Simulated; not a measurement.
```json
{"subject": "Sb2S3 (Stibnite): spin-orbit coupling beyond the local functionals", "lattice_ang": [[11.311, 0.0, 0.0], [0.0, 3.8389, 0.0], [0.0, 0.0, 11.223]], "atoms": [["Sb", 0.4706, 0.25, 0.326], ["Sb", 0.0294, 0.75, 0.826], ["Sb", 0.9706, 0.25, 0.174], ["Sb", 0.5294, 0.75, 0.674], ["Sb", 0.3506, 0.75, 0.036], ["Sb", 0.1494, 0.25, 0.536], ["Sb", 0.8506, 0.75, 0.464], ["Sb", 0.6494, 0.25, 0.964], ["S", 0.2921, 0.25, 0.1918], ["S", 0.2079, 0.75, 0.6918], ["S", 0.7921, 0.25, 0.3082], ["S", 0.7079, 0.75, 0.8082], ["S", 0.5498, 0.75, 0.123], ["S", 0.9502, 0.25, 0.623], ["S", 0.0498, 0.75, 0.377], ["S", 0.4502, 0.25, 0.877], ["S", 0.3751, 0.75, 0.4389], ["S", 0.1249, 0.25, 0.9389], ["S", 0.8751, 0.75, 0.0611], ["S", 0.6249, 0.25, 0.5611]], "method": "DFT, HSE06 with spin-orbit coupling, plane waves, PAW (and 1 further level or step)", "program": "unnamed code", "settings_of_one_run": "cutoff 420 eV, 2×4×2 k-mesh, default PAW, PAW set soft 2", "cost": "2 runs, 13 min in all on 1 × NVIDIA H100 80GB HBM3 (shared by 6 runs) with 3 threads of AMD EPYC 7R13 (Zen 3), shared host (the runs of this entry)", "notes": "The program’s warnings: device shed. The cell and positions come from the Crystallography Open Database and are kept as given unless a step says otherwise. The lattice is static and excitons are left out.", "results": {"hse06": "1.82 eV", "hse06_soc": "1.76 eV"}}
```

[Paths, hosts, dates, memory and timing lines, banners, echoed tables and standing remarks are left out of the program output.]

[Logs are printed without paths, hosts, clocks, repeated set-up lines and the standing remarks that a program may print on its own settings, such as how far it seeks lower states.]

[Runs of the session that timed out or met a known fault of the program may be left out.]

[Cells called generated may have been cut or substituted from an entry of the Crystallography Open Database or the Materials Project.]

[Hosts, paths, dates, database ids (printed as entryN), source tags and the programs' standing remarks are cut or masked in the printed files.]
